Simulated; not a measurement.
# Zn_Mg in MgO (Fm-3m), charge −1

Wanted: the geometry of Zn_Mg at charge −1 in MgO (Fm-3m), and the states that it brings. We take a cell of 54 host atoms with 1 Mg taken out and 1 Zn put in.

Main program and level: unnamed code; plane-wave PAW DFT, r2SCAN; relaxation and single points of a defect supercell at fixed charge in a uniform background.

## (1) The structure

The cell holds 54 atoms: 26 Mg, 27 O and 1 Zn. Cell: a = 8.925 Å, b = 8.925 Å, c = 8.925 Å, α = 60.0°, β = 60.0°, γ = 60.0°. It derives from MgO (space group Fm-3m). Nearest the centre at fractional (0.667, 0.667, 0.333): Zn51 at 0.00 Å, O28 at 2.10 Å, O44 at 2.10 Å, O32 at 2.10 Å, O34 at 2.10 Å, O46 at 2.10 Å, O50 at 2.10 Å, Mg9 at 2.98 Å. The cell carries charge −1.

Screening for the image-charge correction: ε∞ = 3.24, ε0 = 10.37, from a response run on this crystal (DFPT, PBEsol) at that run's own cell.

The cell's shortest repeat is 8.9 Å.

Spin is on, and the cell's moment is fixed at 1 μB.

## (2) Relaxing the atoms, r2SCAN

Each atom starts 0.05 Å or so off its site in a random direction: a symmetric start keeps its symmetry, and would miss off-centre moves and Jahn–Teller distortions. Forces are taken at one point at (¼, ¼, ¼). The cell holds 1 electron more than the neutral one, with a uniform background that keeps it neutral on the whole. The electron count is odd, so at least one spin is unpaired; this run locks the moment at 1 μB.

qm1_M1.relax/input.yaml reads:

```yaml
crystal:
  lattice:
    - [0.0, 6.31124291, 6.31124291]
    - [6.31124291, 0.0, 6.31124291]
    - [6.31124291, 6.31124291, 0.0]
  atoms:
    - { symbol: Mg, position: [0.0, 0.0, 0.0] }
    - { symbol: O, position: [0.16666667, 0.16666667, 0.16666667] }
    - { symbol: Mg, position: [0.0, 0.0, 0.33333333] }
    - { symbol: O, position: [0.16666667, 0.16666667, 0.5] }
    - { symbol: Mg, position: [0.0, 0.0, 0.66666667] }
    - { symbol: O, position: [0.16666667, 0.16666667, 0.83333333] }
    - { symbol: Mg, position: [0.0, 0.33333333, 0.0] }
    - { symbol: O, position: [0.16666667, 0.5, 0.16666667] }
    - { symbol: Mg, position: [0.0, 0.33333333, 0.33333333] }
    - { symbol: O, position: [0.16666667, 0.5, 0.5] }
    - { symbol: Mg, position: [0.0, 0.33333333, 0.66666667] }
    - { symbol: O, position: [0.16666667, 0.5, 0.83333333] }
    - { symbol: Mg, position: [0.0, 0.66666667, 0.0] }
    - { symbol: O, position: [0.16666667, 0.83333333, 0.16666667] }
    - { symbol: Mg, position: [0.0, 0.66666667, 0.33333333] }
    - { symbol: O, position: [0.16666667, 0.83333333, 0.5] }
    - { symbol: Mg, position: [0.0, 0.66666667, 0.66666667] }
    - { symbol: O, position: [0.16666667, 0.83333333, 0.83333333] }
    - { symbol: Mg, position: [0.33333333, 0.0, 0.0] }
    - { symbol: O, position: [0.5, 0.16666667, 0.16666667] }
    - { symbol: Mg, position: [0.33333333, 0.0, 0.33333333] }
    - { symbol: O, position: [0.5, 0.16666667, 0.5] }
    - { symbol: Mg, position: [0.33333333, 0.0, 0.66666667] }
    - { symbol: O, position: [0.5, 0.16666667, 0.83333333] }
    - { symbol: Mg, position: [0.33333333, 0.33333333, 0.0] }
    - { symbol: O, position: [0.5, 0.5, 0.16666667] }
    - { symbol: Mg, position: [0.33333333, 0.33333333, 0.33333333] }
    - { symbol: O, position: [0.5, 0.5, 0.5] }
    - { symbol: Mg, position: [0.33333333, 0.33333333, 0.66666667] }
    - { symbol: O, position: [0.5, 0.5, 0.83333333] }
    - { symbol: Mg, position: [0.33333333, 0.66666667, 0.0] }
    - { symbol: O, position: [0.5, 0.83333333, 0.16666667] }
    - { symbol: Mg, position: [0.33333333, 0.66666667, 0.33333333] }
    - { symbol: O, position: [0.5, 0.83333333, 0.5] }
    - { symbol: Mg, position: [0.33333333, 0.66666667, 0.66666667] }
    - { symbol: O, position: [0.5, 0.83333333, 0.83333333] }
    - { symbol: Mg, position: [0.66666667, 0.0, 0.0] }
    - { symbol: O, position: [0.83333333, 0.16666667, 0.16666667] }
    - { symbol: Mg, position: [0.66666667, 0.0, 0.33333333] }
    - { symbol: O, position: [0.83333333, 0.16666667, 0.5] }
    - { symbol: Mg, position: [0.66666667, 0.0, 0.66666667] }
    - { symbol: O, position: [0.83333333, 0.16666667, 0.83333333] }
    - { symbol: Mg, position: [0.66666667, 0.33333333, 0.0] }
    - { symbol: O, position: [0.83333333, 0.5, 0.16666667] }
    - { symbol: Mg, position: [0.66666667, 0.33333333, 0.33333333] }
    - { symbol: O, position: [0.83333333, 0.5, 0.5] }
    - { symbol: Mg, position: [0.66666667, 0.33333333, 0.66666667] }
    - { symbol: O, position: [0.83333333, 0.5, 0.83333333] }
    - { symbol: Mg, position: [0.66666667, 0.66666667, 0.0] }
    - { symbol: O, position: [0.83333333, 0.83333333, 0.16666667] }
    - { symbol: Zn, position: [0.66666667, 0.66666667, 0.33333333] }
    - { symbol: O, position: [0.83333333, 0.83333333, 0.5] }
    - { symbol: Mg, position: [0.66666667, 0.66666667, 0.66666667] }
    - { symbol: O, position: [0.83333333, 0.83333333, 0.83333333] }
  host:
    repeats: [3, 3, 3]
    atoms:
      - { symbol: Mg, position: [0.0, 0.0, 0.0] }
      - { symbol: O, position: [0.5, 0.5, 0.5] }
total_charge: -1
basis:
  ecutwfc: 500
  xc_grid: 2
hamiltonian:
  xc: r2scan
  pseudopotentials: { kind: paw, paw: { folder: soft_1 } }
kpoints:
  mp_grid: { grid: [1, 1, 1], shift: [0.25, 0.25, 0.25] }
magnetization:
  spin_polarized: true
  initial_magnetization: 1
  spin_locking: { lock_magnetization: hard }
scf:
  occupations: { method: fixed }
  max_iter: 100
output:
  forces: true
  charged_corrections:
    epsilon: 3.24
    static_epsilon: 10.37
    defect_position: [0.666667, 0.666667, 0.333333]
relax:
  f_tol: 0.02
  max_steps: 80
  random_displacement: { amplitude: 0.05, seed: 6686 }
checkpoint:
  write: "../qm1_M1.relax.run"
  compress: false
  write_wavefunctions: true
  write_every: 100000
```

Command:

```
$ dft run input.yaml --threads 4 --pin off --max-ram 7536MiB --backend cpu --events-out ev --progress --plain --runs-dir out
```

Numbers of over 12 decimals in the logs are rounded to 6 here.

The program printed:

```text
[... repeated set-up lines and file paths are left out, and long positions are rounded to six places ...]
Warning: This run holds its total moment fixed (magnetization.spin_locking.lock_magnetization: hard) and mixes its density by anderson or broyden (scf.mixing.algorithm, typed or taken by auto). [...]
Engine: dft, x86_64-unknown-linux-gnu
Pseudopotentials: kind: paw
Pseudopotential: Mg, paw, valence charge 10, recommended cutoff 500 eV (meta_gga), soft_1/Mg.paw
Pseudopotential: O, paw, valence charge 6, recommended cutoff 500 eV (meta_gga), soft_1/O.paw
Pseudopotential: Zn, paw, valence charge 12, recommended cutoff 500 eV (meta_gga), soft_1/Zn.paw
Functional definition: r2SCAN
  parameter k0 = 0.174
  parameter k1 = 0.065
  parameter a1 = 4.9479
  exchange = r2scan_x(k0 = k0, k1 = k1, a1 = a1)
  correlation = r2scan_c
Crystal: 54 atoms, lattice volume = 502.776 Å³
Basis set: ecut = 500 eV, 12675 PW (Γ), exchange–correlation on 144×144×144 points (8 copies of the dense FFT grid, shifted against one another)
Bands: 272, of which v1, the nominal top of the filled ones, is band 218 counted from 1 (217 counted from 0)
Symmetry: 1 space group operations
k-points: 1
Non-local potential: Mg, projectors of the file, l = 0: 3, l = 1: 2, l = 2: 1
Non-local potential: O, projectors of the file, l = 0: 2, l = 1: 2, l = 2: 1
Non-local potential: Zn, projectors of the file, l = 0: 2, l = 1: 2, l = 2: 3, l = 3: 1
PAW form: soft (Blöchl's): semilocal exchange-correlation on the pseudo side does not see the compensation charge
PAW frozen core: Mg, regenerated for the run's functional (the file was generated under x = pbe(κ = 0.804, μ = 0.219515), c = pbe(β = 0.066725))
PAW frozen core: O, regenerated for the run's functional (the file was generated under x = pbe(κ = 0.804, μ = 0.219515), c = pbe(β = 0.066725))
PAW frozen core: Zn, regenerated for the run's functional (the file was generated under x = pbe(κ = 0.804, μ = 0.219515), c = pbe(β = 0.066725))
PAW one-centre angular grid: Mg, 302 points (default); XC on 224 Gauss nodes
PAW one-centre angular grid: O, 302 points (default); XC on 160 Gauss nodes
PAW one-centre angular grid: Zn, 590 points (default); XC on 160 Gauss nodes
Initial density: superposition of atomic densities (chi_scale 0.1, normalization cell, long waves kept (reshape's long-wave potential 0.06 eV rms))
Starting moments: Σ|m| = 1 μB on 54 of 54 sites
Initial wavefunctions: pseudopotential atomic-orbital guess
Functional: x = r2scan, c = r2scan; τ floored in thin density (d = 2e-4 eV/Å³)
SCF iter   1: F=—  HF=-68824.954504 eV  |F-HF|=—  |Δ(HF+E_count)|=         —  Δρ=4.02e-2 (↑3.64e-2 ↓4.02e-2)  dr2=1.53e1  dr2_τ=4.74e-1  dr2_m=2.06e-2  M=1.000 μB ∫|m|=1.000 μB  β_m=1.20  ethr=3.10e-3  ⟨swp⟩=4.0  Hψ=1626  notcnv=0  defer=92
preconditioner: auto → Resta (q_TF=auto, 2.663 Å⁻¹)  ε∞=3.1  [insulator: Δε(μ)=2.014 eV  Ē_g=17.066 eV  n_scr=168 (ndim 8)  ℏωp=25.0 eV  f_vac=0.000  ε∞_Penn≈3.1]
spin=Collinear: Resta preconditioning applied to the charge; magnetization (m = ρ↑ − ρ↓) channel mixes plain (no charge-response kernel on spin).
SCF iter   2: F=—  HF=-68830.939776 eV  |F-HF|=—  |Δ(HF+E_count)|=    5.99e0  Δρ=2.65e-2 (↑2.65e-2 ↓2.60e-2)  dr2=7.85e0  dr2_τ=7.91e-2  dr2_m=7.80e-4  M=1.000 μB ∫|m|=1.035 μB  β_m=1.20  ethr=3.10e-3  ⟨swp⟩=2.0  Hψ=761  notcnv=0  defer=101  κ⁻¹=1.0e0(r=1)
SCF iter   3: F=—  HF=-68834.521407 eV  |F-HF|=—  |Δ(HF+E_count)|=    3.58e0  Δρ=9.71e-3 (↑9.07e-3 ↓9.71e-3)  dr2=1.13e0  dr2_τ=2.14e-2  dr2_m=2.81e-3  M=1.000 μB ∫|m|=1.038 μB  β_m=1.20  ethr=1.80e-3  ⟨swp⟩=2.0  Hψ=909  notcnv=0  defer=98  κ⁻¹=1.1e-1(r=2)
SCF iter   4: F=—  HF=-68835.503104 eV  |F-HF|=—  |Δ(HF+E_count)|=   9.82e-1  Δρ=4.16e-3 (↑3.90e-3 ↓4.16e-3)  dr2=1.39e-1  dr2_τ=3.00e-3  dr2_m=8.98e-4  M=1.000 μB ∫|m|=1.036 μB  β_m=1.20  ethr=2.61e-4  ⟨swp⟩=2.5  Hψ=904  notcnv=0  defer=105  κ⁻¹=1.1e-2(r=3)
SCF iter   5: F=—  HF=-68835.573481 eV  |F-HF|=—  |Δ(HF+E_count)|=   7.04e-2  Δρ=1.93e-3 (↑1.93e-3 ↓1.66e-3)  dr2=2.82e-2  dr2_τ=5.32e-4  dr2_m=6.03e-4  M=1.000 μB ∫|m|=1.033 μB  β_m=1.20  ethr=3.19e-5  ⟨swp⟩=2.5  Hψ=892  notcnv=0  defer=105  κ⁻¹=3.2e-3(r=4)
SCF iter   6: F=—  HF=-68835.591174 eV  |F-HF|=—  |Δ(HF+E_count)|=   1.77e-2  Δρ=5.67e-4 (↑4.87e-4 ↓5.67e-4)  dr2=2.49e-3  dr2_τ=6.33e-5  dr2_m=1.07e-4  M=1.000 μB ∫|m|=1.033 μB  β_m=1.20  ethr=6.49e-6  ⟨swp⟩=2.0  Hψ=891  notcnv=0  defer=105  κ⁻¹=9.0e-4(r=5)
SCF iter   7: F=—  HF=-68835.595678 eV  |F-HF|=—  |Δ(HF+E_count)|=   4.50e-3  Δρ=3.28e-4 (↑3.25e-4 ↓3.28e-4)  dr2=7.38e-4  dr2_τ=2.56e-5  dr2_m=2.92e-7  M=1.000 μB ∫|m|=1.032 μB  β_m=1.20  ethr=5.73e-7  ⟨swp⟩=2.0  Hψ=694  notcnv=0  defer=105  κ⁻¹=2.4e-5(r=6)
SCF iter   8: F=—  HF=-68835.597599 eV  |F-HF|=—  |Δ(HF+E_count)|=   1.92e-3  Δρ=9.17e-5 (↑9.17e-5 ↓9.12e-5)  dr2=6.81e-5  dr2_τ=2.24e-6  dr2_m=3.98e-7  M=1.000 μB ∫|m|=1.032 μB  β_m=1.20  ethr=1.70e-7  ⟨swp⟩=2.0  Hψ=889  notcnv=0  defer=105  κ⁻¹=4.0e-6(r=7)
SCF iter   9: F=—  HF=-68835.597690 eV  |F-HF|=—  |Δ(HF+E_count)|=   9.08e-5  Δρ=5.41e-5 (↑5.41e-5 ↓5.19e-5)  dr2=2.25e-5  dr2_τ=3.79e-7  dr2_m=2.47e-8  M=1.000 μB ∫|m|=1.032 μB  β_m=1.20  ethr=1.57e-8  ⟨swp⟩=2.0  Hψ=887  notcnv=0  defer=105  κ⁻¹=1.4e-6(r=8)
SCF iter  10: F=—  HF=-68835.597725 eV  |F-HF|=—  |Δ(HF+E_count)|=   3.56e-5  Δρ=2.51e-5 (↑2.17e-5 ↓2.51e-5)  dr2=4.70e-6  dr2_τ=4.81e-8  dr2_m=2.96e-8  M=1.000 μB ∫|m|=1.032 μB  β_m=1.20  ethr=2.30e-9  ⟨swp⟩=4.0  Hψ=1307  notcnv=0  κ⁻¹=3.2e-7(r=8)
SCF iter  11: F=-68835.597728 eV  HF=-68835.597728 eV  |F-HF|=8.35e-7  |Δ(HF+E_count)|=   3.15e-6  Δρ=1.07e-5 (↑1.07e-5 ↓9.49e-6)  dr2=1.06e-6  dr2_τ=1.41e-8  dr2_m=3.60e-9  M=1.000 μB ∫|m|=1.032 μB  ethr=1.08e-9  ⟨swp⟩=3.0  Hψ=1146  notcnv=0
SCF 1 converged in 11 iterations: F = -68835.597728 eV  dr2 = 1.06e-6
  greatest PAW one-centre occupation: 1.000 electrons in one spin orbital (limit 2), on the Mg atom at site 36 (counted from 0), in its partial waves of l = 0
relax step   1: F+E_penalty+E_count = -68835.59772761 eV  Δ(F+E_penalty+E_count) = +0.000e0 eV  max|allowed force component| = 1.304e0 eV/Å  Δτ_max = 0.0000 Å  (11 SCF iters, dr2 threshold 1.00e-5 eV, accepted)
[... the SCF cycles and remarks between the steps are left out from here to the last step ...]
relax step   2: F+E_penalty+E_count = -68836.21286084 eV  Δ(F+E_penalty+E_count) = -6.151e-1 eV  max|allowed force component| = 5.603e-1 eV/Å  Δτ_max = 0.0586 Å  (7 SCF iters, dr2 threshold 1.00e-4 eV, accepted)
[...]
SCF iter   2: F=—  HF=-68836.499138 eV  |F-HF|=—  |Δ(HF+E_count)|=   4.19e-5  Δρ=1.09e-4 (↑1.09e-4 ↓1.05e-4)  dr2=2.15e-4  dr2_τ=3.10e-6  dr2_m=1.91e-6  M=1.000 μB ∫|m|=1.047 μB  β_m=1.20  ethr=7.89e-8  ⟨swp⟩=2.0  Hψ=811  notcnv=0  defer=105  κ⁻¹=1.0e0(r=1)
SCF iter   3: F=—  HF=-68836.499129 eV  |F-HF|=—  |Δ(HF+E_count)|=   9.64e-6  Δρ=7.38e-5 (↑6.73e-5 ↓7.38e-5)  dr2=8.05e-5  dr2_τ=1.27e-6  dr2_m=5.04e-7  M=1.000 μB ∫|m|=1.047 μB  β_m=1.20  ethr=4.95e-8  ⟨swp⟩=2.0  Hψ=583  notcnv=0  defer=91  κ⁻¹=3.5e-2(r=2)
SCF iter   4: F=—  HF=-68836.499719 eV  |F-HF|=—  |Δ(HF+E_count)|=   5.90e-4  Δρ=3.00e-5 (↑3.00e-5 ↓2.55e-5)  dr2=9.99e-6  dr2_τ=1.59e-7  dr2_m=1.64e-7  M=1.000 μB ∫|m|=1.047 μB  β_m=1.20  ethr=1.85e-8  ⟨swp⟩=2.0  Hψ=626  notcnv=0  defer=91  κ⁻¹=5.0e-3(r=3)
SCF iter   5: F=—  HF=-68836.499722 eV  |F-HF|=—  |Δ(HF+E_count)|=   2.34e-6  Δρ=1.56e-5 (↑1.38e-5 ↓1.56e-5)  dr2=3.55e-6  dr2_τ=4.47e-8  dr2_m=2.94e-8  M=1.000 μB ∫|m|=1.047 μB  β_m=1.20  ethr=2.30e-9  ⟨swp⟩=2.0  Hψ=631  notcnv=0  defer=91  κ⁻¹=1.4e-3(r=4)
SCF iter   6: F=—  HF=-68836.499723 eV  |F-HF|=—  |Δ(HF+E_count)|=   9.19e-7  Δρ=6.00e-6 (↑6.00e-6 ↓4.55e-6)  dr2=4.37e-7  dr2_τ=6.00e-9  dr2_m=1.40e-8  M=1.000 μB ∫|m|=1.047 μB  β_m=1.20  ethr=8.15e-10  ⟨swp⟩=2.0  Hψ=663  notcnv=0  defer=91  κ⁻¹=1.0e-4(r=5)
SCF iter   7: F=—  HF=-68836.499723 eV  |F-HF|=—  |Δ(HF+E_count)|=   8.82e-8  Δρ=2.83e-6 (↑2.30e-6 ↓2.83e-6)  dr2=8.14e-8  dr2_τ=1.74e-9  dr2_m=3.78e-9  M=1.000 μB ∫|m|=1.047 μB  β_m=1.20  ethr=2.30e-11  ⟨swp⟩=2.0  Hψ=1666  notcnv=0  κ⁻¹=3.2e-5(r=6)
SCF iter   8: F=-68836.499723 eV  HF=-68836.499723 eV  |F-HF|=8.75e-9  |Δ(HF+E_count)|=   2.22e-8  Δρ=1.24e-6 (↑1.18e-6 ↓1.24e-6)  dr2=1.58e-8  dr2_τ=3.18e-10  dr2_m=1.16e-10  M=1.000 μB ∫|m|=1.047 μB  ethr=1.87e-11  ⟨swp⟩=3.0  Hψ=1250  notcnv=0
SCF 5 converged in 8 iterations: F = -68836.499723 eV  dr2 = 1.58e-8
relax step   5: F+E_penalty+E_count = -68836.49972272 eV  Δ(F+E_penalty+E_count) = -6.224e-4 eV  max|allowed force component| = 1.241e-2 eV/Å  Δτ_max = 0.0050 Å  (8 SCF iters, accepted)
NSCF: frozen V_eff on 1 k-points
the band table was solved once a step of the walk had ended and its energy, with any forces and stress, was formed, with the checks that follow a solve (2246 applications of the Hamiltonian). They found nothing against the state; [...]
iter 1 solved again at ethr=3.64e-12 eV; its pass at ethr=3.10e-3 eV (dr2=1.58e-8 eV) is discarded
SCF iter   1: F=—  HF=-68836.499723 eV  |F-HF|=—  |Δ(HF+E_count)|=         —  Δρ=1.24e-6 (↑1.18e-6 ↓1.24e-6)  dr2=1.58e-8  dr2_τ=3.18e-10  dr2_m=1.17e-10  M=1.000 μB ∫|m|=1.047 μB  β_m=1.20  ethr=3.64e-12  ⟨swp⟩=1.0  Hψ=1510  notcnv=0
SCF iter   2: F=-68836.499723 eV  HF=-68836.499723 eV  |F-HF|=5.60e-9  |Δ(HF+E_count)|=   5.11e-9  Δρ=8.94e-7 (↑8.94e-7 ↓8.83e-7)  dr2=8.77e-9  dr2_τ=1.74e-10  dr2_m=4.86e-12  M=1.000 μB ∫|m|=1.047 μB  ethr=3.63e-12  ⟨swp⟩=2.0  Hψ=987  notcnv=0
SCF 6 converged in 2 iterations: F = -68836.499723 eV  dr2 = 8.77e-9
NSCF: frozen V_eff on 1 k-points
the band table was solved once a step of the walk had ended and its energy, with any forces and stress, was formed, with the checks that follow a solve (1587 applications of the Hamiltonian). They found nothing against the state; [...]
SCF converged after 2 iterations
Stability not checked: this state was not tested for a lower state beside it, because the mixer in use, unlike msr1, does not test its closes by its own steps (another_mixer; see scf.mixing.algorithm and scf.lower_state_search)
Magnetization: 1.0000 μB (218.0000 up, 217.0000 down)
Absolute magnetization: 1.0513 μB (∫|ρ↑−ρ↓|, with the PAW one-centre terms)
Spin contamination: 0.0005 ħ² per cell (⟨S²⟩ above its minimum at these occupations)
Per-site moments (μB) at R_I (Å): [(0.00491308, 0.843357), (0.00697535, 0.866984), (0.00339004, 0.867029), [... 51 left out ...]
Free energy (F): -68836.499723 eV
Harris-Foulkes:  -68836.499723 eV  (|F-HF|=5.60e-9)
Internal energy: -68836.499723 eV  (E = F + TS)
E sigma→0 (E₀):  -68836.499723 eV
Fermi energy:    13.442074 (↑ 13.442074, ↓ 7.888779) eV
--- Per-component energies (eV) ---
  E_band       = -8038.889017
  E_kinetic    = 6697.667017
  E_local      = -45956.625852  (includes V_loc(G=0)·N_el)
  E_nonlocal   = 7301.146162
  E_hartree    = 15353.090400
  E_xc         = -2719.167116
  E_vxc        = -3867.468331  (∫ρ·V_xc dr)
  E_paw        = -14283.470018  (= ΣΔE_a)
  E_vpaw       = -3165.713514  (= ΣTr[D̂ρ^β])
  E_aug_tail   = 0.007666  (compensation charges beyond the density's cutoff)
  E_vtau       = 245.917080  (kinetic-family band-sum trace: ∫τ·v_τ [+ j·A + Jᵃ·Aᵃ] dr)
  E_ewald      = -35227.421544
  E_core_change = -1.726437  (= ΣΔE_core)
  E_smearing   = -0.000000  (= −TS)
  E_closure    = -0.000000  (closes the sum)
  E_deformation_potential = -18.322658  (in the stress; not in F)
  Σ components = -68836.499723   (vs F -68836.499723, Δ=0.00e0)
--- Forces (eV/Å), atoms counted from 1 ---
  atom   1  Mg     0.00359064    -0.00059311    -0.00446310
  atom   2  O      0.00048306    -0.00276990    -0.00199076
  [... 25 atoms left out ...]
  atom  28  O      0.00015167     0.00316120    -0.00289038
  [... 3 atoms left out ...]
  atom  32  O     -0.00008080    -0.00197612    -0.00010497
  [... 1 atom left out ...]
  atom  34  O      0.00407638     0.00155052    -0.00095729
  atom  35  Mg    -0.00339816    -0.00441260     0.00700043
  [... 8 atoms left out ...]
  atom  44  O     -0.00274361     0.00012291    -0.00103324
  [... 1 atom left out ...]
  atom  46  O     -0.00190802     0.00355944     0.00338616
  atom  47  Mg     0.00071073    -0.00606261     0.00086355
  [... 2 atoms left out ...]
  atom  50  O     -0.00015061    -0.00018991    -0.00315933
  atom  51  Zn    -0.00235004    -0.00200304     0.00171043
  [... 1 atom left out ...]
  atom  53  Mg     0.00206075    -0.00590723    -0.00050953
  [... 1 atom left out ...]
  max |Σ_I F_I| component: 3.99e-2 eV/Å
--- Charged-cell corrections in eV (Makov–Payne, q = -1.000 e, ε = 10.370) ---
  F (periodic)     = -68836.499723  (uncorrected; the corrections below are reported, never added to it)
  E_corr1          = +0.252188  (monopole, q²α_M/2εL)
  F Makov-Payne    = -68836.247535  (F + E_corr1; no measured alignment; for a localised charge, not one spread in a band: unchecked)
  no potential alignment in this run, which stands beside a crystal: run the host's input off dft write-host-input, and read the two finished runs by dft place-levels (neither reads a slab, a wire or a sheet, whose cell leaves a vacuum)
--- Band table (eV) ---
  k-point 0 ↑: bands = ["-67.2167", "-67.2162", "-67.2144", "-67.2140", [... 264 left out ...] "21.2146", "21.4111", "21.4710", "21.4836"]
  k-point 0 ↓: bands = ["-67.2141", "-67.2135", "-67.2117", "-67.2114", [... 264 left out ...] "21.2813", "21.4741", "21.5478", "21.5535"]
--- Relaxed structure (5 steps of the walk, 5 accepted, 0 SCFs on fresh bases) ---
  F+E_penalty+E_count = -68836.49972272 eV   max|allowed force component| = 1.241e-2 eV/Å
  atoms:
    - { symbol: Mg, position: [-8.006727068850456e-5, 0.001070, -0.000741] }
    - { symbol: O, position: [0.165958, 0.167085, 0.166625] }
    [... 25 atoms left out ...]
    - { symbol: O, position: [0.493985, 0.495181, 0.504955] }
    [... 3 atoms left out ...]
    - { symbol: O, position: [0.494014, 0.838832, 0.161290] }
    [... 1 atom left out ...]
    - { symbol: O, position: [0.494215, 0.839050, 0.505163] }
    - { symbol: Mg, position: [0.333363, 0.667060, 0.665880] }
    [... 8 atoms left out ...]
    - { symbol: O, position: [0.837693, 0.495165, 0.161280] }
    [... 1 atom left out ...]
    - { symbol: O, position: [0.837878, 0.495341, 0.505251] }
    - { symbol: Mg, position: [0.665975, 0.334544, 0.665816] }
    [... 2 atoms left out ...]
    - { symbol: O, position: [0.837949, 0.839095, 0.161469] }
    - { symbol: Zn, position: [0.665929, 0.667088, 0.333322] }
    [... 1 atom left out ...]
    - { symbol: Mg, position: [0.666020, 0.667095, 0.665777] }
    [... 1 atom left out ...]
```

Wall time 2.7 min (4 threads of Intel Xeon Platinum 8259CL at 2.50GHz (Skylake/Cascade Lake), shared host); peak memory 2.5 GiB.

The steps of the relaxation:

```
step  energy less that of the first step (eV)  largest force component (eV/Å)
   1                                   0.0000                          1.3041
   2                                  -0.6151                          0.5603
   3                                  -0.8982                          0.0929
   4                                  -0.9014                          0.0383
   5                                  -0.9020                          0.0124
```

The atoms that moved most (Å, from the sites as typed, ahead of the random displacement, the mean shift of all atoms taken out):

```
atom      dx      dy      dz  length
 O50   0.001   0.001   0.067   0.067
 O46   0.002   0.067   0.001   0.067
 O44  -0.067  -0.001  -0.001   0.067
 O28  -0.001  -0.002  -0.067   0.067
 O32  -0.001  -0.067  -0.001   0.067
 O34   0.066   0.001   0.001   0.066
Mg11   0.000   0.009   0.000   0.009
 Mg7  -0.009   0.000   0.000   0.009
```

The largest force component ends at 0.0124 eV/Å, within the tolerance of 0.02 eV/Å. The energy fell by 0.90 eV, counted from the randomly displaced start.

Neighbours of Zn51 at the end:

```
atom  distance (Å)
 O34         2.170
 O28         2.170
 O46         2.170
 O32         2.171
 O44         2.171
 O50         2.171
Mg53         2.968
Mg47         2.968
Mg33         2.968
Mg39         2.968
Mg21         2.968
Mg35         2.968
 Mg9         2.968
Mg13         2.968
Mg45         2.968
Mg37         2.968
```

(Part 1 of 2 ends here.)

[Logs are printed without paths, hosts, clocks, repeated set-up lines and the standing remarks that a program may print on its own settings, such as how far it seeks lower states.]

[Hosts, paths, dates, database ids (printed as entryN), source tags and the programs' standing remarks are cut or masked in the printed files.]

[A defect's name tells the site on which it was built; relaxed atoms can leave that site.]

[For some hosts the program warned that the k-mesh of the response run may be too coarse for force constants and the static dielectric constant; such warnings are not shown here.]
